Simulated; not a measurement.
# Monolayer MnSb2S4: surface electronic structure, part 2 of 4

How far below the vacuum do the levels of monolayer MnSb2S4 lie, and where along the normal do they sit? Spin–orbit coupling is left out of the bands unless a step names it.

DFT, LDA, plane-wave PAW, default files, scalar-relativistic (the session's first sound run).

So far, work function, upper face (eV): step 3 (relaxation) 4.29.

### Step 4. Bands by layer

The main run: bands along the zone's path, the projected DOS and the planar potential.

input.yaml

```yaml
crystal:
  lattice:
    - [6.6217749494, -5.0e-10, 0.0]
    - [5.514473999, 3.6658532423, 0.0]
    - [0.0, 0.0, 19.7322894801]
  atoms:
    - { symbol: S, position: [0.8292130126, 0.8292130126, 0.6104019979] }
    - { symbol: Sb, position: [0.4588515941, 0.4588515941, 0.5845517799] }
    - { symbol: S, position: [0.1205827162, 0.1205827162, 0.5303866726] }
    - { symbol: Mn, position: [0.7541960699, 0.7541960699, 0.5], spin: 4.0 }
    - { symbol: S, position: [0.3878094235, 0.3878094235, 0.4696133274] }
    - { symbol: Sb, position: [0.0495405456, 0.0495405456, 0.4154482201] }
    - { symbol: S, position: [0.6791791271, 0.6791791271, 0.3895980021] }
magnetization:
  spin_polarized: true
kpoints:
  mp_grid: { grid: [10, 10, 1] }
scf:
  occupations: { method: fermi_dirac, width: 0.05 }
  n_extra_bands: 12
hamiltonian:
  xc: lda
  pseudopotentials: { kind: paw }
output:
  forces: true
  write_potential: true
  volumetric_format: []
  efg: { contact_densities: true }
  dos:
    projected: true
    de: 0.05
    e_range: [-30, 12]
    method: { smearing: { sigma: 0.15, scheme: gaussian } }
  eigenstates:
    kpoints:
      - [0.5, 0.0, 0.0]
      - [0.46428571, 0.0, 0.0]
      - [0.42857143, 0.0, 0.0]
      - [0.39285714, 0.0, 0.0]
      - [0.35714286, 0.0, 0.0]
      - [0.32142857, 0.0, 0.0]
      # [... 40 more points ...]
      - [0.03846154, -0.03846154, 0.0]
      - [0.01923077, -0.01923077, 0.0]
    e_range: [-8.0, 4.0]
    unfold:
      supercell_matrix: [[1, 0, 0], [0, 1, 0], [0, 0, 1]]
      layers:
        axis: 3
        edges: [0.186884, 0.435252, 0.454346, 0.545654, 0.564748, 0.813115]
```

Run with:

```sh
> dft run input.yaml --threads 4 --pin off --max-ram 8192MiB --backend cpu --events-out ev --progress --plain --runs-dir out
```

Numbers of over 12 decimals in the logs are rounded to 6 here.

Output:

```text
[...]
Crystal: 7 atoms, lattice volume = 478.991 Å³
Basis set: ecut = 420 eV, 9367 PW (Γ)
Bands: 47, of which v1, the nominal top of the filled ones, is band 35 counted from 1 (34 counted from 0)
Symmetry: 4 space group operations
[...]
k-points: 31 of 100
[...]
Starting moments: Σ|m| = 4 μB on 1 of 7 sites
[...]
SCF iter   1: F=—  HF=-19993.308367 eV  |F-HF|=—  |Δ(HF+E_count)|=         —  Δρ=1.85e-2 (↑1.85e-2 ↓1.42e-2)  dr2=5.82e0  dr2_m=6.00e-1  M=4.999 μB ∫|m|=5.001 μB  β_m=0.30  ethr=3.10e-3  ⟨swp⟩=14.4  Hψ=16804  notcnv=0  defer=2
[...]
SCF iter  15: F=-19992.326129 eV  HF=-19992.326129 eV  |F-HF|=2.18e-11  |Δ(HF+E_count)|=  5.17e-10  Δρ=2.59e-8 (↑2.15e-8 ↓2.59e-8)  dr2=3.44e-11  dr2_m=1.92e-13  M=4.990 μB ∫|m|=5.003 μB  ethr=1.00e-12  ⟨swp⟩=5.1  Hψ=14725  notcnv=0
SCF 1 converged in 15 iterations: F = -19992.326129 eV  dr2 = 3.44e-11
[...]
SCF converged after 15 iterations
an eigenvalue changed by more than its tolerance at an iteration that met the thresholds in force, so the SCF went on 3 times, its first undamped step at iteration 13: the last check found none over its tolerance
Magnetization: 4.9905 μB (36.9952 up, 32.0048 down)
Absolute magnetization: 5.0041 μB (∫|ρ↑−ρ↓|, with the PAW one-centre terms)
[...]
Per-site moments (μB) at R_I (Å): [(0.044193, 0.980527), (0.036540, 1.006619), (0.068862, 1.006619), (3.939061, 0.980527), (0.068862, 1.006619), (0.036540, 1.006619), (0.044193, 0.980527)]
Free energy (F): -19992.326129 eV
[...]
Internal energy: -19992.324037 eV  (E = F + TS)
E sigma→0 (E₀):  -19992.325083 eV
Entropy (-TS):   -0.002092 eV (-0.299 meV/atom)
Fermi energy:    -0.036092 eV
[...]
--- Forces (eV/Å), atoms counted from 1 ---
  atom   1  S      0.00301380     0.00091034     0.12641013
  atom   2  Sb     0.00003667     0.00001108     0.09863092
  atom   3  S      0.01439271     0.00434744     0.02328002
  atom   4  Mn    -0.00000000     0.00000000     0.00000000
  atom   5  S     -0.01439271    -0.00434744    -0.02328002
  atom   6  Sb    -0.00003667    -0.00001108    -0.09863092
  atom   7  S     -0.00301380    -0.00091034    -0.12641013
  max |Σ_I F_I| component: 2.17e-18 eV/Å
--- PAW observables at the nuclei: V_zz in 10²¹ V/m², potentials from the cell's mean, atoms counted from 1 ---
  atom   1  S  V_zz =   -10.141392   η = 0.4610   by run symmetry: allowed
            electrostatic potential = -1625.175096 V   contact ρ = 19607.224356 e/Å³   contact ρ_s (e/Å³): all electrons +0.512894, valence +0.527124
  atom   2  Sb V_zz =   -19.483554   η = 0.1047   by run symmetry: allowed
[...]
atom   3  S  V_zz =    +8.635054   η = 0.3392   by run symmetry: allowed
[...]
atom   4  Mn V_zz =    -6.662808   η = 0.0307   by run symmetry: allowed
[...]
atom   5  S  V_zz =    +8.635054   η = 0.3392   by run symmetry: allowed
[...]
atom   6  Sb V_zz =   -19.483554   η = 0.1047   by run symmetry: allowed
[...]
atom   7  S  V_zz =   -10.141392   η = 0.4610   by run symmetry: allowed
[...]
--- Band table (eV; the first three rows and the last of 62) ---
  k-point 0 ↑: bands = [... 31 lower, -2.5722, -2.4944, -1.8804, -1.5017, -1.3049, -1.0656, 0.3649, 0.9382, ... 8 higher]
  k-point 1 ↑: bands = [... 31 lower, -2.5011, -2.4012, -1.8112, -1.5513, -1.1319, -0.7816, 0.7469, 1.1360, ... 8 higher]
  k-point 2 ↑: bands = [... 31 lower, -2.5366, -2.3623, -2.0311, -1.4963, -0.9360, -0.3259, 0.8725, 1.5228, ... 8 higher]
  k-point 30 ↓: bands = [... 31 lower, -1.5648, 0.0536, 0.2090, 0.6755, 0.8156, 1.2103, 1.2197, 1.5494, ... 8 higher]
```

Run time: 74 s. Hardware: 4 threads of Intel Xeon 6975P-C (Granite Rapids), shared host; peak memory 1.7 GiB.

Numbers from this step:

```yaml
free_energy: -19992.3261 eV
energy_at_zero_smearing: -19992.3251 eV
smearing_term_ts: 0.002092 eV
fermi_energy: -0.03609 eV
gap_by_band_count: 0.2290 eV
site_moments: 0.04419, 0.03654, 0.06886, 3.939, 0.06886, 0.03654, 0.04419 μB
zero_of_energy: Fermi level
share_of_occupied_states_in_no_projected_shell: 0.0093 of the occupied states in the window
dos_at_the_fermi_level: 0.3002 states/eV/cell
work_function_upper_face: 4.282 eV
work_function_lower_face: 4.282 eV
```

A(k,E), total, spin up over k along the path and E. Zero: Fermi level.

Ten even steps from '_' (0.10 eV⁻¹) to '@' (4.64 eV⁻¹), each cell a mean:
```
::::::::..____::--::..____________::----::....::::..____..--
++++======--==++====++--......::==++++++==++**++====--==++==
******++++**==--::--==**##****##++====**@@##++====++**==::::
++++++++**####==::----======----==--====++**++====++####==::
------------==++++==--::--++++++====--::....::======--==++++
____........::------==++++++==--::..__________..::::....----
......................::::::::....__________....::::..__....
::::::------::......::------------::..::::::::::::--==::....
::::::------==++======----::::----==--::::::::--::::--==++==
::::::::--====******++====--======::::------::....::--==****
--==++**++++++==++++++******++==++++--::----==++****++++==++
%%%%##**####%%%%@@%%######%%%%%%####@@%%####%%%%######%%%%@@
++************%%%%%%%%####%%%%%%%%%%####%%%%**++********%%%%
##++====++**##**********++++++**####@@@@##++====----++##****
%%%%##**++==++######%%##********####**##%%########**++++####
@@@@%%####%%**========**%%@@@@++========**@@@@@@####%%##++==
======**##**++**********++++++##****####**++++++**##**++****
--====++++++++++++++++++++==++++****==--------==++++++++++++
::------------::::::::::::::::::::======--::--==--::----::::
====--::::..________________________..::======--::::..______
....________________________________________......__________
____________________________________________________________
```
Columns: k along the path (Å⁻¹) from 0 to 2.99 (not evenly spaced); rows upwards: E (eV) from -7.7 to 3.28.

A(k,E), total, spin dn over k along the path and E. Zero: Fermi level.

Values in eV⁻¹, 12 rows by 16 columns, each cell a mean:
```
2.42 2.44 2.16 1.87 1.51 1.89 1.79 1.45 2.10 2.27 2.02 2.53 2.66 2.37 2.01 1.58
3.39 3.33 3.69 3.01 2.20 2.23 2.88 3.61 2.97 2.52 3.16 3.26 3.03 3.62 3.39 2.27
3.53 3.73 3.72 4.18 4.40 4.24 3.94 3.70 3.78 3.91 3.43 3.56 3.96 3.71 3.98 4.42
1.30 1.27 1.37 1.83 2.41 2.49 2.40 2.28 2.16 1.73 1.62 1.39 1.16 1.20 1.60 2.33
0.30 0.32 0.40 0.54 0.73 0.64 0.59 0.61 0.54 0.36 0.30 0.29 0.31 0.37 0.49 0.71
0.95 1.32 1.97 2.06 1.74 2.07 2.09 1.80 1.52 1.16 0.55 0.67 1.29 1.89 2.13 1.80
2.53 2.78 2.70 2.77 3.35 3.19 3.32 3.65 3.38 3.15 3.21 2.55 2.52 2.69 2.65 3.24
3.09 2.32 1.72 2.55 2.63 2.57 2.23 2.04 2.43 2.84 3.23 3.40 2.54 1.62 2.23 2.66
2.67 2.74 3.10 2.39 2.44 2.41 2.70 2.87 2.64 2.35 2.41 2.73 2.72 3.09 2.57 2.42
1.53 1.96 1.92 2.11 1.70 1.74 1.66 1.63 2.01 2.38 1.83 1.38 1.84 1.95 2.18 1.76
1.56 1.20 0.89 0.35 0.25 0.25 0.28 0.29 0.30 0.54 1.18 1.64 1.39 1.06 0.50 0.26
0.21 0.19 0.14 0.10 0.09 0.09 0.09 0.09 0.10 0.12 0.15 0.19 0.22 0.17 0.11 0.09
```
Columns: k along the path (Å⁻¹) from 0 to 2.99 (not evenly spaced); rows upwards: E (eV) from -7.7 to 3.28.

A(k,E), top over k along the path and E. Zero: Fermi level.

Values in eV⁻¹, 12 rows by 16 columns, each cell a mean:
```
1.24 1.20 0.95 0.79 0.93 0.90 0.59 0.50 0.81 1.24 1.13 1.22 1.29 1.10 0.78 0.93
1.78 1.68 1.93 1.65 1.12 1.26 1.61 1.70 1.53 1.41 1.88 1.93 1.44 1.64 1.85 1.15
0.88 0.97 1.04 1.43 1.52 1.36 1.30 1.41 1.48 1.16 0.77 0.77 1.14 1.14 1.30 1.56
0.33 0.36 0.41 0.45 0.68 0.80 0.92 0.87 0.60 0.34 0.27 0.27 0.35 0.41 0.40 0.63
0.23 0.27 0.36 0.51 0.55 0.51 0.42 0.39 0.47 0.43 0.32 0.29 0.24 0.28 0.49 0.55
0.57 0.80 1.09 1.13 1.10 1.24 1.29 1.20 0.98 0.68 0.37 0.44 0.73 1.07 1.13 1.10
1.20 1.32 1.21 1.17 1.35 1.36 1.59 1.80 1.64 1.59 1.60 1.35 1.27 1.22 1.16 1.31
1.51 1.11 0.90 1.31 1.65 1.56 1.19 1.04 1.30 1.42 1.59 1.48 1.15 0.85 1.11 1.61
1.54 1.49 1.63 1.44 1.27 1.23 1.36 1.41 1.20 1.17 1.28 1.62 1.57 1.61 1.53 1.30
0.94 1.12 1.10 1.16 0.99 1.00 0.93 0.88 1.13 1.22 1.05 0.86 1.03 1.12 1.18 1.01
0.67 0.59 0.49 0.24 0.17 0.17 0.18 0.19 0.20 0.37 0.59 0.70 0.65 0.55 0.32 0.18
0.11 0.11 0.08 0.06 0.05 0.05 0.05 0.05 0.05 0.06 0.08 0.10 0.12 0.10 0.06 0.05
```
Columns: k along the path (Å⁻¹) from 0 to 2.99 (not evenly spaced); rows upwards: E (eV) from -7.7 to 3.28.

A(k,E), middle over k along the path and E. Zero: Fermi level.

Ten even steps from '0' (0.07 eV⁻¹) to '9' (4.33 eV⁻¹), each cell a mean:
```
222211222221000112222222211222
333333221223333333322343333221
344554321223444532235444444321
554445432223444334443444555432
666655566666566556666667655666
555566788776555677655555566788
222122222333444321221112221122
111222211112232221111122223211
112222233333222222211122212333
111122344432222321122221112344
234554444444444344322334554444
776567789976667767887777667789
666776688887777766556666776678
444345554444444556887543334554
876554544456555566566666555544
666565433345787544345666666433
233454455544444654443333454455
122333443333333345321123333443
333222211111111112343333222211
332210000000000000123332211000
000000000000000000000000000000
000000000000000000000000000000
```
Columns: k along the path (Å⁻¹) from 0 to 2.99 (not evenly spaced); rows upwards: E (eV) from -7.7 to 3.28.

Peaks of A(k,E) at the labelled points: for each region the eleven nearest the zero at most, each over 6 % of that point's highest, and the highest may be left out; weight and spread sum the levels within three half widths or 0.3 eV, so near peaks share levels. Peaks of the spectral function, the first 40 of 118 rows:

| point | weight on | E (eV) | A (1/eV) | weight near the peak | rms spread of levels (eV) |
| --- | --- | --- | --- | --- | --- |
| S | total | -4.14 | 9.432 | 10 | 0.3 |
| S | total | -3.68 | 7.281 | 10 | 0.371 |
| S | total | -3.1 | 6.231 | 8 | 0.38 |
| S | total | -2.68 | 6.481 | 9 | 0.387 |
| S | total | -2.3 | 5.595 | 6 | 0.238 |
| S | total | -1.18 | 2.222 | 1 | 0 |
| S | total | -0.22 | 2.289 | 1 | 0 |
| S | total | 1.36 | 6.029 | 8 | 0.311 |
| S | total | 1.8 | 8.496 | 8 | 0.248 |
| S | total | 2.7 | 6.66 | 4 | 0.068 |
| S | total | 3.28 | 2.561 | 3 | 0.261 |
| S | top | -6.38 | 0.974 | 0.745 | 0.163 |
| S | top | -4.8 | 1.686 | 1.632 | 0.277 |
| S | top | -4.12 | 1.822 | 2.09 | 0.323 |
| S | top | -3.66 | 1.785 | 2.363 | 0.381 |
| S | top | -3.16 | 1.631 | 2.054 | 0.357 |
| S | top | -2.2 | 1.281 | 1.145 | 0.254 |
| S | top | -1.18 | 0.314 | 0.111 | 0 |
| S | top | -0.22 | 0.399 | 0.175 | 0 |
| S | top | 1.84 | 2.539 | 2.27 | 0.234 |
| S | top | 2.7 | 1.982 | 1.192 | 0.065 |
| S | top | 3.26 | 0.679 | 1.227 | 0.237 |
| S | middle | -5.44 | 0.897 | 0.607 | 0.26 |
| S | middle | -4.16 | 4.595 | 4.465 | 0.275 |
| S | middle | -3.7 | 2.737 | 3.92 | 0.297 |
| S | middle | -2.64 | 3.932 | 4.044 | 0.283 |
| S | middle | -1.18 | 1.43 | 0.71 | 0 |
| S | middle | -0.22 | 1.325 | 0.583 | 0 |
| S | middle | 1 | 2.911 | 3.854 | 0.356 |
| S | middle | 1.38 | 2.842 | 3.436 | 0.314 |
| S | middle | 1.74 | 2.596 | 2.922 | 0.281 |
| S | middle | 2.66 | 2.034 | 1.385 | 0.214 |
| S | middle | 3.28 | 0.966 | 0.915 | 0.279 |
| Γ | total | -4.92 | 7.082 | 7 | 0.338 |
| Γ | total | -3.84 | 6.885 | 6 | 0.26 |
| Γ | total | -3.16 | 7.22 | 7 | 0.292 |
| Γ | total | -2.54 | 9.127 | 9 | 0.257 |
| Γ | total | -1.86 | 3.922 | 7 | 0.468 |
| Γ | total | -1.34 | 5.521 | 5 | 0.268 |
| Γ | total | 0.56 | 7.633 | 9 | 0.28 |

The DOS has structure finer than the step of the table below, so its rows give means over 1 eV, whole bins alone (the curve runs from -30.0 to 4.03 eV). Peaks (eV: height): total -13.2: 10.3, -3.9: 7.62, -2.5: 8.85, 2.0: 8.26; S 3p -9.7: 0.770, -3.9: 5.01, -2.5: 4.99, 2.0: 2.69; Mn 3d -4.1: 1.26, -2.6: 2.97, -1.2: 0.803, 0.6: 4.27; Sb 5p -13.2: 1.05, -5.1: 1.40, 1.2: 2.37, 2.0: 3.79; Sb 5s -14.3: 0.549, -9.7: 2.21, -2.1: 0.306.

* holds the states left over by the projection beside any projected weight of its own. DOS against E, zero at the Fermi level; means over each step; 7 of 9 lines; values in states/eV/cell:

| E (eV) | total | S 3p | Mn 3d | Sb 5p | Sb 5s | S 3s | Mn 4p* |
| --- | --- | --- | --- | --- | --- | --- | --- |
| -17 | 0 | 0 | 0 | 0 | 0 | 0 | 0 |
| -16 | 0.00759 | 2.6e-4 | 6.3e-6 | 3.6e-4 | 0.00185 | 0.00410 | 0 |
| -15 | 1.41 | 0.0661 | 0.00272 | 0.111 | 0.322 | 0.805 | 5.4e-4 |
| -14 | 2.52 | 0.111 | 0.0169 | 0.245 | 0.394 | 1.69 | 0.00165 |
| -13 | 4.06 | 0.0241 | 0.0576 | 0.402 | 0.0422 | 3.49 | 0.00190 |
| -12 | 0 | 0 | 0 | 0 | 0 | 2.5e-5 | 0 |
| -11 | 1.3e-4 | 3.0e-5 | 0 | 0 | 8.1e-5 | 1.9e-5 | 0 |
| -10 | 2.32 | 0.479 | 0.0138 | 0.0328 | 1.38 | 0.389 | 0.0106 |
| -9 | 1.57 | 0.321 | 0.00870 | 0.0245 | 0.805 | 0.370 | 0.00654 |
| -8 | 0.111 | 0.0193 | 2.2e-4 | 0.00210 | 0.0522 | 0.0361 | 6.7e-4 |
| -7 | 0.275 | 0.169 | 0.00907 | 0.0848 | 5.2e-4 | 0.00605 | 0.00363 |
| -6 | 2.96 | 1.83 | 0.129 | 0.780 | 0.0165 | 0.111 | 0.0373 |
| -5 | 5.65 | 3.50 | 0.508 | 1.22 | 0.0856 | 0.121 | 0.0682 |
| -4 | 6.34 | 3.95 | 1.04 | 0.922 | 0.131 | 0.128 | 0.0862 |
| -3 | 6.74 | 4.09 | 1.87 | 0.430 | 0.142 | 0.0781 | 0.102 |
| -2 | 4.76 | 2.80 | 1.12 | 0.436 | 0.270 | 0.0425 | 0.0698 |
| -1 | 1.66 | 0.857 | 0.513 | 0.139 | 0.0678 | 0.0375 | 0.0348 |
| 0 | 1.70 | 0.394 | 0.837 | 0.303 | 0.0227 | 0.0425 | 0.0854 |
| 1 | 6.20 | 0.998 | 2.52 | 1.97 | 0.0632 | 0.212 | 0.371 |
| 2 | 6.40 | 2.04 | 0.661 | 2.87 | 0.0893 | 0.172 | 0.494 |
| 3 | 3.29 | 1.18 | 0.430 | 1.23 | 0.0545 | 0.0484 | 0.304 |

Sums over each group's atoms; a table of it gives point samples, which can step over narrow peaks. Table of DOS of the group by E, zero at the Fermi level; 7 of 16 lines; values in states/eV:

| E (eV) | inner group: Mn 3d | layer 3: S 3p | inner group: S 3p | layer 1: S 3p | other layers: S 3p | layer 2: Sb 5p | other layers: Sb 5p |
| --- | --- | --- | --- | --- | --- | --- | --- |
| -16 | 0 | 0 | 0 | 0 | 0 | 0 | 0 |
| -14 | 0.0147 | 0.0317 | 0.0317 | 0.0285 | 0.0285 | 0.132 | 0.132 |
| -12 | 0 | 0 | 0 | 0 | 0 | 0 | 0 |
| -10 | 0.0161 | 0.159 | 0.159 | 0.164 | 0.164 | 0.0141 | 0.0141 |
| -8 | 4.6e-6 | 2.8e-4 | 2.8e-4 | 2.4e-4 | 2.4e-4 | 6.2e-5 | 6.2e-5 |
| -6 | 0.114 | 0.541 | 0.541 | 0.259 | 0.259 | 0.352 | 0.352 |
| -4 | 1.18 | 1.21 | 1.21 | 1.09 | 1.09 | 0.509 | 0.509 |
| -2 | 0.869 | 0.533 | 0.533 | 0.695 | 0.695 | 0.232 | 0.232 |
| 0 | 0.228 | 0.0443 | 0.0443 | 0.0547 | 0.0547 | 0.0256 | 0.0256 |
| 2 | 0.736 | 0.491 | 0.491 | 0.776 | 0.776 | 1.80 | 1.80 |

Simulated valence spectra by photon energy, shown to 13 eV, since a deeper line would dwarf them at some energies; the 100 % can be that line's tail at the edge; this run's widths, added to any smearing of the DOS itself: Gaussian 0.45 eV, Lorentzian 0.2 eV plus 0.03 an eV of depth. Intensity against binding energy, zero at the Fermi level; values in % of the maximum within 13 eV:

| binding energy (eV) | 21.2 eV | 100 eV | 1486.7 eV | 5414.7 eV | 5950 eV |
| --- | --- | --- | --- | --- | --- |
| -1 | 1.38 | 1.27 | 1.36 | 0.912 | 0.907 |
| 0 | 9.40 | 9.98 | 7.45 | 4.17 | 4.12 |
| 1 | 25.8 | 26.8 | 20.7 | 12.5 | 12.4 |
| 2 | 62.7 | 55.9 | 50.1 | 33.0 | 33.0 |
| 3 | 91.9 | 86.3 | 66.5 | 33.7 | 32.9 |
| 4 | 87.4 | 64.1 | 69.9 | 45.2 | 44.7 |
| 5 | 73.7 | 42.6 | 62.8 | 46.7 | 46.3 |
| 6 | 37.9 | 18.5 | 34.8 | 27.7 | 27.5 |
| 7 | 7.44 | 3.96 | 8.33 | 7.48 | 7.52 |
| 8 | 2.67 | 2.26 | 8.44 | 10.6 | 10.9 |
| 9 | 6.08 | 6.64 | 35.8 | 51.4 | 53.5 |
| 10 | 7.35 | 8.02 | 46.3 | 70.0 | 73.0 |
| 11 | 1.14 | 1.78 | 9.03 | 11.3 | 11.6 |
| 12 | - | 2.81 | 14.6 | 15.2 | 15.3 |

Maxima picked by a test of local sharpness, so broad peaks and shoulders can be missing; peaks within 0.45 eV of a curve's cut are left out. Valence peaks, by row:

| photon energy (eV) | binding energy (eV) | height (% of the maximum within 13 eV) | main shell | its share (%) |
| --- | --- | --- | --- | --- |
| 21.2 | 9.7 | 8.663 | S 3p | 85.46 |
| 21.2 | 4.1 | 88.18 | S 3p | 66.78 |
| 21.2 | 2.65 | 100 | S 3p | 61.29 |
| 100 | 13.2 | 21.55 | S 3s | 86.65 |
| 100 | 9.7 | 9.467 | S 3p | 34.9 |
| 100 | 4.05 | 64.19 | Mn 3d | 55.95 |
| 100 | 2.6 | 100 | Mn 3d | 71.42 |
| 1487 | 13.2 | 115.8 | S 3s | 89.74 |
| 1487 | 9.7 | 54.6 | Sb 5s | 60.55 |
| 1487 | 4.15 | 70.82 | S 3p | 48.85 |
| 1487 | 2.6 | 71.83 | S 3p | 49.97 |
| 5415 | 13.2 | 116.5 | S 3s | 86.58 |
| 5415 | 9.7 | 82.09 | Sb 5s | 78.03 |
| 5415 | 2.4 | 36.67 | Sb 5p | 30.16 |
| 5950 | 13.2 | 116.5 | S 3s | 86.26 |
| 5950 | 9.7 | 85.6 | Sb 5s | 79.11 |
| 5950 | 2.4 | 36.14 | Sb 5p | 30.91 |

From the Fermi level. Planar mean, electrostatic potential against z:

| z (Å) | planar mean, electrostatic potential (eV) |
| --- | --- |
| 0.0 | 4.28 |
| 0.5 | 4.28 |
| 1.0 | 4.28 |
| 1.5 | 4.28 |
| 2.0 | 4.28 |
| 2.5 | 4.28 |
| 3.0 | 4.28 |
| 3.5 | 4.28 |
| 4.0 | 4.28 |
| 4.5 | 4.28 |
| 5.0 | 4.27 |
| 5.5 | 4.24 |
| 6.0 | 4.12 |
| 6.5 | 3.54 |
| 7.0 | 1.03 |
| 7.5 | -3.92 |
| 8.0 | -5.76 |
| 8.5 | -4.46 |
| 9.0 | -5.02 |
| 9.5 | -6.50 |
| 10.0 | -7.12 |
| 10.5 | -5.43 |
| 11.0 | -4.74 |
| 11.5 | -5.23 |
| 12.0 | -5.28 |
| 12.5 | -1.39 |
| 13.0 | 2.83 |
| 13.5 | 3.95 |
| 14.0 | 4.21 |
| 14.5 | 4.26 |
| 15.0 | 4.28 |
| 15.5 | 4.28 |
| 16.0 | 4.28 |
| 16.5 | 4.28 |
| 17.0 | 4.28 |
| 17.5 | 4.28 |
| 18.0 | 4.28 |
| 18.5 | 4.28 |
| 19.0 | 4.28 |
| 19.5 | 4.28 |

(Continued in part 3 of 4.)

[Logs are printed without paths, hosts, clocks, repeated set-up lines and the standing remarks that a program may print on its own settings, such as how far it seeks lower states.]

[Hosts, paths, dates, database ids (printed as entryN), source tags and the programs' standing remarks are cut or masked in the printed files.]

[Maps of the electrostatic potential energy from the program leave out the sawtooth potential of an applied field or a dipole correction, so their vacuum need not be flat; work functions include it.]
